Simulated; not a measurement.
# Tc (P6_3/mmc, 2 atoms in the cell): from the cell to its phonons

Wanted: phonon frequencies of Tc (P6_3/mmc, 2 atoms in the cell) and what follows from them.

Main program and level: unnamed code; DFT PBEsol, scalar-relativistic, plane waves, PAW.

## (1) Set-up

It takes space group P6_3/mmc (No. 194, hexagonal). Conventional cell: a = 2.740 Å, b = 2.740 Å, c = 4.398 Å, α = 90.00°, β = 90.00°, γ = 120.00°. Nearest to Tc lie 12 Tc at 2.71 to 2.74 Å.

## (2) Relaxation

The cell and atoms are relaxed, since residual forces and stress would shift the frequencies.

input.yaml

```yaml
crystal:
  lattice:
    - [2.74, 0.0, 0.0]
    - [-1.37, 2.3729096064, 0.0]
    - [0.0, 0.0, 4.398]
  atoms:
    - { symbol: Tc, position: [0.3333333333, 0.6666666667, 0.25] }
    - { symbol: Tc, position: [0.6666666667, 0.3333333333, 0.75] }
kpoints:
  mp_grid: { grid: [21, 21, 12] }
hamiltonian:
  xc: pbesol
scf:
  occupations: { method: gaussian, width: 0.1 }
output:
  forces: true
  stress: true
  eigenvalues: true
relax:
  adjacent_minimum: "off"
  f_tol: 0.005
  max_steps: 80
  cell: { stress_tol: 0.05 }
```

On the command line:

```sh
$ dft run input.yaml --threads 8 --pin off --max-ram 15360MiB --backend cpu --events-out ev --progress --plain --runs-dir out
```

Numbers of over 12 decimals in the logs are rounded to 6 here.

What it wrote:

```text
Engine: dft, aarch64-unknown-linux-gnu
Pseudopotentials: kind: paw
Pseudopotential: Tc, paw, valence charge 15, recommended cutoff 500 eV (normal), Tc.paw
Functional definition: PBEsol
  exchange = pbesol_x
  correlation = pbesol_c
Crystal: 2 atoms, lattice volume = 28.595 Å³
Basis set: ecut = 500 eV, 713 PW (Γ), exchange–correlation on 40×40×72 points (8 copies of the dense FFT grid, shifted against one another)
Bands: 19, of which v1, the nominal top of the filled ones, is band 15 counted from 1 (14 counted from 0)
Symmetry: 24 space group operations
Space group: P63/mmc (ITA 194), of the structure as read, at distance tolerance 3.1e-5 Å
k-points: 336 of 5292
Non-local potential: Tc, projectors of the file, l = 0: 3, l = 1: 3, l = 2: 2, l = 3: 2
PAW form: soft (Blöchl's): semilocal exchange-correlation on the pseudo side does not see the compensation charge
PAW frozen core: Tc, regenerated for the run's functional, and the local potential with it (the file was generated under x = pbe(κ = 0.804, μ = 0.219515), c = pbe(β = 0.066725))
PAW one-centre angular grid: Tc, 590 points (default); XC on 64 Gauss nodes
Initial density: superposition of atomic densities (chi_scale 0.1, normalization cell)
Initial wavefunctions: pseudopotential atomic-orbital guess
Functional: x = pbesol(κ = 0.804, μ = 0.123457), c = pbesol(β = 0.046)
SCF iter   1: F=—  HF=-10675.742868 eV  |F-HF|=—  |Δ(HF+E_count)|=         —  Δρ=6.08e-2  dr2=1.03e0  ethr=3.10e-3  ⟨swp⟩=5.0  Hψ=25271  notcnv=0
preconditioner: auto → none  [metal: Δε(μ)=0.002 eV  Ē_g=5.294 eV  σ=0.100 eV  W_gap=0.01  n_scr=8 (ndim 8)  ℏωp=26.0 eV  f_vac=0.000  D(μ)=1.87/eV (n_scr^D=22)  sad-step TF]
SCF iter   2: F=—  HF=-10675.461400 eV  |F-HF|=—  |Δ(HF+E_count)|=   2.81e-1  Δρ=3.14e-2  dr2=2.70e-1  ethr=3.10e-3  ⟨swp⟩=2.1  Hψ=10587  notcnv=0  defer=32
SCF iter   3: F=—  HF=-10675.366436 eV  |F-HF|=—  |Δ(HF+E_count)|=   9.50e-2  Δρ=2.35e-3  dr2=7.34e-4  ethr=9.00e-4  ⟨swp⟩=3.0  Hψ=12660  notcnv=0  defer=32
SCF iter   4: F=—  HF=-10675.366438 eV  |F-HF|=—  |Δ(HF+E_count)|=   2.06e-6  Δρ=2.30e-4  dr2=1.35e-5  ethr=2.45e-6  ⟨swp⟩=1.9  Hψ=8883  notcnv=0  defer=32
SCF iter   5: F=—  HF=-10675.366432 eV  |F-HF|=—  |Δ(HF+E_count)|=   5.78e-6  Δρ=3.72e-5  dr2=2.43e-7  ethr=4.51e-8  ⟨swp⟩=2.1  Hψ=9263  notcnv=0  defer=32
SCF iter   6: F=-10675.366432 eV  HF=-10675.366432 eV  |F-HF|=3.13e-10  |Δ(HF+E_count)|=   6.61e-8  Δρ=7.17e-6  dr2=7.57e-9  ethr=3.33e-10  ⟨swp⟩=4.6  Hψ=23670  notcnv=0
SCF 1 converged in 6 iterations: F = -10675.366432 eV  dr2 = 7.57e-9
  greatest PAW one-centre occupation: 0.990 electrons in one spin orbital (limit 2), on the Tc atom at site 1 (counted from 0), in its partial waves of l = 0
relax step   1: F+E_penalty+E_count = -10675.36643211 eV  Δ(F+E_penalty+E_count) = +0.000e0 eV  max|allowed force component| = 1.850e-17 eV/Å  Δτ_max = 0.0000 Å  P = -6.514 GPa  Ω = 28.595 Å³  (6 SCF iters, dr2 threshold 1.00e-7 eV, accepted)
Crystal: 2 atoms, lattice volume = 27.126 Å³
Basis set: ecut = 500 eV, 687 PW (Γ), exchange–correlation on 40×40×72 points (8 copies of the dense FFT grid, shifted against one another)
Initial density: handed on by an earlier stage of this run
Initial wavefunctions: those handed on with the density
iter 1 solved again at ethr=4.62e-6 eV; its pass at ethr=3.10e-3 eV (dr2=1.38e-3 eV) is discarded
SCF iter   1: F=—  HF=-10675.349556 eV  |F-HF|=—  |Δ(HF+E_count)|=         —  Δρ=2.50e-3  dr2=1.43e-3  ethr=4.62e-6  ⟨swp⟩=1.0  Hψ=33020  notcnv=0
preconditioner: auto → none  [metal: Δε(μ)=0.017 eV  Ē_g=5.412 eV  σ=0.100 eV  W_gap=0.10  n_scr=8 (ndim 8)  ℏωp=26.7 eV  f_vac=0.000  D(μ)=1.57/eV (n_scr^D=22)]
SCF iter   2: F=—  HF=-10675.349089 eV  |F-HF|=—  |Δ(HF+E_count)|=   4.67e-4  Δρ=8.34e-4  dr2=7.52e-5  ethr=4.62e-6  ⟨swp⟩=3.0  Hψ=11544  notcnv=0
SCF iter   3: F=—  HF=-10675.349081 eV  |F-HF|=—  |Δ(HF+E_count)|=   7.36e-6  Δρ=2.86e-4  dr2=7.49e-6  ethr=2.51e-7  ⟨swp⟩=1.0  Hψ=6384  notcnv=0
iter 4 did not close the SCF: its close was put off for the readings that it lacked (scf_convergence_deferred on its scf_iter line)
SCF iter   4: F=-10675.349081 eV  HF=-10675.349081 eV  |F-HF|=5.61e-9  |Δ(HF+E_count)|=   3.17e-7  Δρ=1.41e-5  dr2=1.97e-8  ethr=2.50e-8  ⟨swp⟩=1.0  Hψ=6388  notcnv=0
iter 5 did not close the SCF: its close was put off for the readings that it lacked (scf_convergence_deferred on its scf_iter line)
SCF iter   5: F=-10675.349081 eV  HF=-10675.349081 eV  |F-HF|=4.09e-10  |Δ(HF+E_count)|=   9.14e-9  Δρ=2.45e-6  dr2=8.86e-10  ethr=6.57e-11  ⟨swp⟩=2.8  Hψ=12129  notcnv=0
SCF iter   6: F=-10675.349081 eV  HF=-10675.349081 eV  |F-HF|=1.82e-12  |Δ(HF+E_count)|=  2.18e-10  Δρ=3.62e-7  dr2=9.79e-12  ethr=2.95e-12  ⟨swp⟩=1.0  Hψ=16437  notcnv=0
SCF 2 converged in 6 iterations: F = -10675.349081 eV  dr2 = 9.79e-12
relax step   2: F+E_penalty+E_count = -10675.34908085 eV  Δ(F+E_penalty+E_count) = +1.735e-2 eV  max|allowed force component| = 1.966e-17 eV/Å  Δτ_max = 0.0000 Å  P = +11.226 GPa  Ω = 27.126 Å³  energy of the carried Pulay correction = +1.704e-4 eV  (6 SCF iters, dr2 threshold 2.00e-7 eV, rejected (line search))
Crystal: 2 atoms, lattice volume = 28.037 Å³
Basis set: ecut = 500 eV, 699 PW (Γ), exchange–correlation on 40×40×72 points (8 copies of the dense FFT grid, shifted against one another)
iter 1 solved again at ethr=1.65e-6 eV; its pass at ethr=3.10e-3 eV (dr2=4.95e-4 eV) is discarded
SCF iter   1: F=—  HF=-10675.379078 eV  |F-HF|=—  |Δ(HF+E_count)|=         —  Δρ=1.52e-3  dr2=5.60e-4  ethr=1.65e-6  ⟨swp⟩=1.1  Hψ=33046  notcnv=0
preconditioner: auto → none  [metal: Δε(μ)=0.003 eV  Ē_g=5.174 eV  σ=0.100 eV  W_gap=0.02  n_scr=8 (ndim 8)  ℏωp=26.2 eV  f_vac=0.000  D(μ)=1.68/eV (n_scr^D=22)]
SCF iter   2: F=—  HF=-10675.378897 eV  |F-HF|=—  |Δ(HF+E_count)|=   1.81e-4  Δρ=5.10e-4  dr2=2.99e-5  ethr=1.65e-6  ⟨swp⟩=3.0  Hψ=11633  notcnv=0
SCF iter   3: F=—  HF=-10675.378894 eV  |F-HF|=—  |Δ(HF+E_count)|=   2.95e-6  Δρ=1.75e-4  dr2=3.04e-6  ethr=9.96e-8  ⟨swp⟩=1.0  Hψ=6384  notcnv=0
SCF iter   4: F=—  HF=-10675.378894 eV  |F-HF|=—  |Δ(HF+E_count)|=   8.30e-8  Δρ=7.04e-6  dr2=4.61e-9  ethr=1.01e-8  ⟨swp⟩=1.0  Hψ=6398  notcnv=0
SCF iter   5: F=—  HF=-10675.378894 eV  |F-HF|=—  |Δ(HF+E_count)|=   4.51e-9  Δρ=1.28e-6  dr2=2.60e-10  ethr=1.54e-11  ⟨swp⟩=2.4  Hψ=11497  notcnv=0
SCF iter   6: F=-10675.378894 eV  HF=-10675.378894 eV  |F-HF|=0.00e0  |Δ(HF+E_count)|=  8.91e-11  Δρ=2.51e-7  dr2=5.70e-12  ethr=1.00e-12  ⟨swp⟩=6.0  Hψ=29282  notcnv=0
SCF 3 converged in 6 iterations: F = -10675.378894 eV  dr2 = 5.70e-12
relax step   3: F+E_penalty+E_count = -10675.37889354 eV  Δ(F+E_penalty+E_count) = -1.246e-2 eV  max|allowed force component| = 3.643e-17 eV/Å  Δτ_max = 0.0000 Å  P = -0.359 GPa  Ω = 28.037 Å³  energy of the carried Pulay correction = +6.366e-5 eV  (6 SCF iters, accepted)
[...]
relax step   4: F+E_penalty+E_count = -10675.37894104 eV  Δ(F+E_penalty+E_count) = -4.750e-5 eV  max|allowed force component| = 1.966e-17 eV/Å  Δτ_max = 0.0000 Å  P = +0.019 GPa  Ω = 28.005 Å³  energy of the carried Pulay correction = +6.737e-5 eV  (6 SCF iters, dr2 threshold 2.00e-7 eV, accepted)
Basis set: ecut = 500 eV, 699 PW (Γ), exchange–correlation on 40×40×64 points (8 copies of the dense FFT grid, shifted against one another)
Initial wavefunctions: pseudopotential atomic-orbital guess (no wavefunctions were taken with the density)
iter 1 solved again at ethr=3.21e-9 eV; its pass at ethr=3.10e-3 eV (dr2=9.64e-7 eV) is discarded
SCF iter   1: F=—  HF=-10675.378894 eV  |F-HF|=—  |Δ(HF+E_count)|=         —  Δρ=2.54e-5  dr2=1.41e-8  ethr=3.21e-9  ⟨swp⟩=4.0  Hψ=47013  notcnv=0
SCF iter   2: F=—  HF=-10675.378894 eV  |F-HF|=—  |Δ(HF+E_count)|=   3.59e-7  Δρ=1.24e-5  dr2=3.04e-9  ethr=4.70e-11  ⟨swp⟩=2.7  Hψ=11286  notcnv=0
SCF iter   3: F=—  HF=-10675.378894 eV  |F-HF|=—  |Δ(HF+E_count)|=   3.39e-9  Δρ=1.19e-6  dr2=1.57e-10  ethr=1.01e-11  ⟨swp⟩=2.2  Hψ=8522  notcnv=0
iter 4 did not close the SCF: its close was put off for the readings that it lacked (scf_convergence_deferred on its scf_iter line)
SCF iter   4: F=-10675.378894 eV  HF=-10675.378894 eV  |F-HF|=1.82e-12  |Δ(HF+E_count)|=  2.00e-11  Δρ=2.31e-7  dr2=3.73e-12  ethr=1.00e-12  ⟨swp⟩=2.3  Hψ=9721  notcnv=0
iter 5 did not close the SCF: its close was put off for the readings that it lacked (scf_convergence_deferred on its scf_iter line)
SCF iter   5: F=-10675.378894 eV  HF=-10675.378894 eV  |F-HF|=3.64e-12  |Δ(HF+E_count)|=  1.82e-12  Δρ=2.01e-8  dr2=9.15e-14  ethr=1.00e-12  ⟨swp⟩=1.0  Hψ=6384  notcnv=0
iter 6 did not close the SCF: its close was put off for the readings that it lacked (scf_convergence_deferred on its scf_iter line)
SCF iter   6: F=-10675.378894 eV  HF=-10675.378894 eV  |F-HF|=0.00e0  |Δ(HF+E_count)|=  1.82e-12  Δρ=1.40e-9  dr2=2.58e-16  ethr=1.00e-12  ⟨swp⟩=1.0  Hψ=6384  notcnv=0
iter 7 did not close the SCF: its close was put off for the readings that it lacked (scf_convergence_deferred on its scf_iter line)
SCF iter   7: F=-10675.378894 eV  HF=-10675.378894 eV  |F-HF|=0.00e0  |Δ(HF+E_count)|=  1.82e-12  Δρ=9.79e-10  dr2=2.69e-16  ethr=1.00e-12  ⟨swp⟩=1.0  Hψ=6384  notcnv=0
SCF iter   8: F=-10675.378894 eV  HF=-10675.378894 eV  |F-HF|=1.82e-12  |Δ(HF+E_count)|=    0.00e0  Δρ=4.01e-10  dr2=4.50e-17  ethr=1.00e-12  ⟨swp⟩=1.8  Hψ=14971  notcnv=0
SCF 5 converged in 8 iterations: F = -10675.378894 eV  dr2 = 4.50e-17
relax step   5: F+E_penalty+E_count = -10675.37889412 eV  Δ(F+E_penalty+E_count) = +4.692e-5 eV  max|allowed force component| = 2.429e-17 eV/Å  Δτ_max = 0.0000 Å  P = +0.008 GPa  Ω = 28.005 Å³  stress off target by 2.37e-2 GPa  SCF on the basis re-selected at this cell (its energy is not comparable with the rows above)  (8 SCF iters)
basis re-selected at this cell: Δ(F+E_penalty+E_count) = +4.692e-5 eV, ΔP = -0.011 GPa vs the last step (what re-selecting the basis moved, of the pressure what is left beyond the Pulay correction that the steps carried, after the strain that the cell walked since its last selection, with what the two solves' SCF thresholds leave and, on support functions, any second-order correction that the steps lacked; it is no measure of the basis error at this ecutwfc). The dense FFT grid was sized anew with the basis: this SCF ran on 20×20×32 points, the steps before it on 20×20×36, so part of this shift can come from that change (see relax.cell in the input reference). [rest of the remark cut]
SCF converged after 8 iterations
Free energy (F): -10675.378894 eV
Harris-Foulkes:  -10675.378894 eV  (|F-HF|=1.82e-12)
Internal energy: -10675.370528 eV  (E = F + TS)
E sigma→0 (E₀):  -10675.374711 eV
Entropy (-TS):   -0.008366 eV (-4.183 meV/atom)
Fermi energy:    22.793564 eV
--- Per-component energies (eV) ---
  E_band       = -83.713958
  E_kinetic    = 1247.887635
  E_local      = -2330.564251  (includes V_loc(G=0)·N_el)
  E_nonlocal   = 577.329203
  E_hartree    = 627.269090
  E_xc         = -476.411600
  E_vxc        = -588.928008  (∫ρ·V_xc dr)
  E_paw        = -6439.286672  (= ΣΔE_a)
  E_vpaw       = -243.976690  (= ΣTr[D̂ρ^β])
  E_aug_tail   = -0.000026  (compensation charges beyond the density's cutoff)
  E_ewald      = -3882.047596
  E_core_change = 0.453689  (= ΣΔE_core)
  E_smearing   = -0.008366  (= −TS)
  E_closure    = 0.000000  (closes the sum)
  Σ components = -10675.378894   (vs F -10675.378894, Δ=0.00e0)
--- Forces (eV/Å), atoms counted from 1 ---
  atom   1  Tc     0.00000000    -0.00000000     0.00000000
  atom   2  Tc    -0.00000000     0.00000000    -0.00000000
  max |Σ_I F_I| component: 0.00e0 eV/Å
--- Stress (GPa, compression-positive) ---
        0.023667      -0.000000      -0.000000
        0.000000       0.023667      -0.000000
       -0.000000      -0.000000      -0.022792
  P = ⅓ Tr σ = 0.0082 GPa (0.082 kbar)
--- Band table (eV; the first three rows and the last of 336) ---
  k-point 0: bands = [... 11 lower, 21.1861, 21.2879, 21.9403, 21.9403, 22.6498, 22.6498, 24.5342, 25.4266]
  k-point 1: bands = [... 11 lower, 21.1406, 21.2443, 21.8906, 21.8906, 22.7627, 22.7627, 24.2961, 25.4352]
  k-point 2: bands = [... 11 lower, 21.0458, 21.1234, 21.7560, 21.7560, 23.0555, 23.0555, 23.6744, 25.4429]
  k-point 335: bands = [... 11 lower, 19.4134, 20.9842, 20.9842, 22.6963, 22.6963, 25.4978, 25.4978, 32.3647]
--- Relaxed structure (4 steps of the walk, 3 accepted, 1 SCFs on fresh bases) ---
  F+E_penalty+E_count = -10675.37889412 eV   max|allowed force component| = 2.429e-17 eV/Å   (the final SCF, on the basis selected at the relaxed cell)
  cell:  # Å, volume = 28.0047 Å³
    - [2.723905, 0.0, 0.0]
    - [-1.361952, 2.358971, 0.0]
    - [0.0, 0.0, 4.358298]
  atoms:
    - { symbol: Tc, position: [0.333333, 0.666667, 0.25] }
    - { symbol: Tc, position: [0.666667, 0.333333, 0.75] }
```

It took 9.5 s on 8 threads of Arm Neoverse V1, shared host; peak memory 0.54 GiB; 70 s of CPU time.

The steps of the relaxation:

```csv
step,energy less that of the first step (eV),largest force component (eV/Å),pressure (GPa),volume (Å³)
1,0.0000,0.0000,-6.51,28.59
2,0.0174,0.0000,11.23,27.13
3,-0.0125,0.0000,-0.36,28.04
4,-0.0125,0.0000,0.02,28.00
5*,-0.0125,0.0000,0.01,28.00
```

Relaxation steps marked * repeat the geometry before them on a plane-wave basis chosen anew for their cell, so energy and pressure can jump there. Relaxation step 2 was tried and not accepted.

Forces are held to the 24 operations that the run works with; a distortion that breaks them can't arise in this run.

```
conventional cell, symmetrised  before  after  change
                         a (Å)   2.740  2.724  -0.6 %
                         b (Å)   2.740  2.724  -0.6 %
                         c (Å)   4.398  4.358  -0.9 %
              volume (Å³/atom)   14.30  14.00  -2.1 %
```

The relaxed structure:

```
Tc
1.0
     2.72390    0.00000    0.00000
    -1.36195    2.35897    0.00000
     0.00000    0.00000    4.35830
Tc
2
Cartesian
  0.0000 1.5726 1.0896
  1.3620 0.7863 3.2687
```

This step gave:

```yaml
pressure: 0.008180 GPa
volume_per_atom: 14.00 Å³
gap_on_the_k_mesh: 0 eV
```

In this step the volume went from 14.30 to 14.00 Å³/atom.

## (3) Relaxing to small forces for the phonons

Phonons need a cell at rest on their own settings, so the relaxation is repeated with tight tolerances on forces and stress on the k mesh and occupations of the first response run.

input.yaml, the sections that differ from step 2:

```yaml
crystal:
  lattice:
    - [2.7239045086, 0.0, 0.0]
    - [-1.3619522543, 2.3589705019, 0.0]
    - [0.0, 0.0, 4.3582975612]
  atoms:
    - { symbol: Tc, position: [0.3333333333, 0.6666666667, 0.25] }
    - { symbol: Tc, position: [0.6666666667, 0.3333333333, 0.75] }
scf:
  occupations: { method: methfessel_paxton, width: 0.2 }
relax:
  adjacent_minimum: "off"
  f_tol: 0.001
  max_steps: 60
  cell: { stress_tol: 0.01 }
# kpoints, hamiltonian, output: as in step 2
```

What it wrote:

```text
[...]
Crystal: 2 atoms, lattice volume = 28.005 Å³
Basis set: ecut = 500 eV, 699 PW (Γ), exchange–correlation on 40×40×64 points (8 copies of the dense FFT grid, shifted against one another)
Bands: 19, of which v1, the nominal top of the filled ones, is band 15 counted from 1 (14 counted from 0)
Symmetry: 24 space group operations
[...]
k-points: 336 of 5292
[...]
k-point 335: bands = [... 11 lower, 19.4153, 20.9862, 20.9862, 22.6979, 22.6979, 25.5002, 25.5002, 32.3684]
--- Relaxed structure (3 steps of the walk, 3 accepted, 1 SCFs on fresh bases) ---
[...]
cell:  # Å, volume = 28.0025 Å³
    - [2.723630, 0.0, 0.0]
    - [-1.361815, 2.358733, 0.0]
    - [0.0, 0.0, 4.358823]
  atoms:
    - { symbol: Tc, position: [0.333333, 0.666667, 0.25] }
    - { symbol: Tc, position: [0.666667, 0.333333, 0.75] }
[key lines of the parts left out:]
SCF converged after 4 iterations
Free energy (F): -10675.373501 eV
Fermi energy:    22.793721 eV
P = ⅓ Tr σ = -0.0004 GPa (-0.004 kbar)
```

The job ended after 6.3 s (8 threads; peak memory 0.53 GiB).

Little changed from the start: no atom moved by 0.005 Å and no cell edge by 0.1 %.

This step gave:

- pressure: -3.94e-4 GPa

The forces vanish by symmetry and the pressure is 0.000 GPa, within the tolerances set. The cell now holds 14.00 Å³/atom.

## (4) Zone-centre response

The zone centre comes first: it holds the modes that light can see, as far as symmetry allows. No field response is asked, since the mesh shows no gap.

input.yaml, the sections that differ from step 3:

```yaml
crystal:
  lattice:
    - [2.7236302753, 0.0, 0.0]
    - [-1.3618151377, 2.3587330089, 0.0]
    - [0.0, 0.0, 4.358823136]
  atoms:
    - { symbol: Tc, position: [0.3333333333, 0.6666666667, 0.25] }
    - { symbol: Tc, position: [0.6666666667, 0.3333333333, 0.75] }
output:
  eigenvalues: true
phonons:
  method: dfpt
# kpoints, hamiltonian, scf: as in step 3
# relax: removed
```

What it wrote:

```text
zone centre: on kpoints.mp_grid the ground state, and the responses unless they are solved on pairs of k-points, stand on 847 of the mesh's 5292 k-points, reduced under 4 symmetry operations, with k and −k counted as one. Each operation leaves every solved displacement unchanged or reverses it
[...]
Crystal: 2 atoms, lattice volume = 28.002 Å³
Basis set: ecut = 500 eV, 699 PW (Γ), exchange–correlation on 40×40×64 points (8 copies of the dense FFT grid, shifted against one another)
Bands: 19, of which v1, the nominal top of the filled ones, is band 15 counted from 1 (14 counted from 0)
Symmetry: 24 space group operations
k-points: 847 of 5292 (irreducible under 4 space group operations, time reversal used)
[...]
SCF iter   1: F=—  HF=-10675.745873 eV  |F-HF|=—  |Δ(HF+E_count)|=         —  Δρ=6.12e-2  dr2=1.01e0  ethr=3.10e-3  ⟨swp⟩=4.9  Hψ=69609  notcnv=0
[...]
SCF iter   8: F=-10675.373501 eV  HF=-10675.373501 eV  |F-HF|=1.82e-12  |Δ(HF+E_count)|=  3.64e-12  S|Δr|=    0.00e0  Δρ=5.28e-8  dr2=4.03e-13  ethr=1.00e-12  ⟨swp⟩=5.7  Hψ=68032  notcnv=0
SCF 1 converged in 8 iterations: F = -10675.373501 eV  dr2 = 4.03e-13
[...]
DFPT response loops at Γ: preconditioner auto → Kerker (q_TF=auto, 2.760 Å⁻¹) (partly filled bands, converged f_vac=0.000); β = 1.00, the filter's whole step (`scf.mixing.beta` (0.50) is not read by the response loops under this deck's `scf.mixing.preconditioner`; to damp them name `kerker` or `kerker_dos`, under which they read `scf.mixing.beta`, and type it under 1.00, their step now; both keys bind the ground state too); Broyden in place of MSR1
SCF converged after 8 iterations
[...]
Free energy (F): -10675.373501 eV
[...]
Internal energy: -10675.376455 eV  (E = F + TS)
E sigma→0 (E₀):  -10675.374239 eV
Entropy (-TS):   0.002955 eV (1.477 meV/atom)
Fermi energy:    22.793721 eV
[...]
--- Band table (eV; the first three rows and the last of 847) ---
  k-point 0: bands = [... 11 lower, 21.1885, 21.2871, 21.9422, 21.9422, 22.6531, 22.6531, 24.5337, 25.4285]
  k-point 1: bands = [... 11 lower, 21.1431, 21.2436, 21.8926, 21.8926, 22.7659, 22.7659, 24.2958, 25.4371]
  k-point 2: bands = [... 11 lower, 21.0484, 21.1228, 21.7581, 21.7581, 23.0584, 23.0584, 23.6742, 25.4446]
  k-point 846: bands = [... 11 lower, 19.9821, 20.9250, 20.9250, 22.4433, 22.4433, 26.0433, 26.0433, 28.5406]
--- Phonons (Γ-DFPT): 2 representative perturbations + reference, on 847 of 5292 k-points (Σ response iterations 6) ---
  k mesh reduced under 4 symmetry operations, with k and −k counted as one. Each operation leaves every solved displacement unchanged or reverses it
  ASR residual: 6.937e-5 → 0.000e0 eV/Å²; symmetrization residual: 7.328e-10 eV/Å²
  ASR residual per site (eV/Å²): 6.94e-5 6.94e-5
  Γ frequencies (cm⁻¹): 0.00 0.00 0.00 52.04 145.77 145.77
  non-analytic LO–TO correction: not included (Born effective charges unavailable; polar crystals: no LO–TO splitting at Γ)
```

It took 25 s on 8 threads; peak memory 2 GiB; 2.8 min of CPU time.

The column dr2 measures how far the density is from self-consistency, as an energy; F and HF (Harris–Foulkes) agree once it is small.

Numbers from this step:

| Property | Result |
| --- | --- |
| sum-rule residual before enforcement | 6.94e-5 eV/Å² |
| point group | 6/mmm |
| highest optical mode at the zone centre (no LO-TO term) | 145.8 cm⁻¹ |
| lowest optical zone-centre mode | 52.04 cm⁻¹ |

Patterns of degenerate modes are one choice out of their space. Modes at Γ:

| mode | frequency (cm⁻¹) | symmetry |
| --- | --- | --- |
| 1 | 0.0 | acoustic |
| 2 | 0.0 | acoustic |
| 3 | 0.0 | acoustic |
| 4 | 52.0 | B1g |
| 5 | 145.8 | E2g |
| 6 | 145.8 | E2g |

Displacements in mode 4 (52.0 cm⁻¹), the largest set to 1:
```
Tc1  0.00  0.00 -1.00
Tc2  0.00  0.00  1.00
```

Displacements in mode 5 (145.8 cm⁻¹), the largest set to 1:
```
Tc1  0.00 -1.00  0.00
Tc2  0.00  1.00  0.00
```

Before it was imposed, the acoustic sum rule was missed by 6.9e-5 eV/Å². Small misses are needed for a sound result but don't prove that mesh and cutoff are converged. The lowest optical mode is real, 52.0 cm⁻¹.

[end of part 1 of 2]

[Logs are printed without paths, hosts, clocks, repeated set-up lines and the standing remarks that a program may print on its own settings, such as how far it seeks lower states.]

[Hosts, paths, dates, database ids (printed as entryN), source tags and the programs' standing remarks are cut or masked in the printed files.]
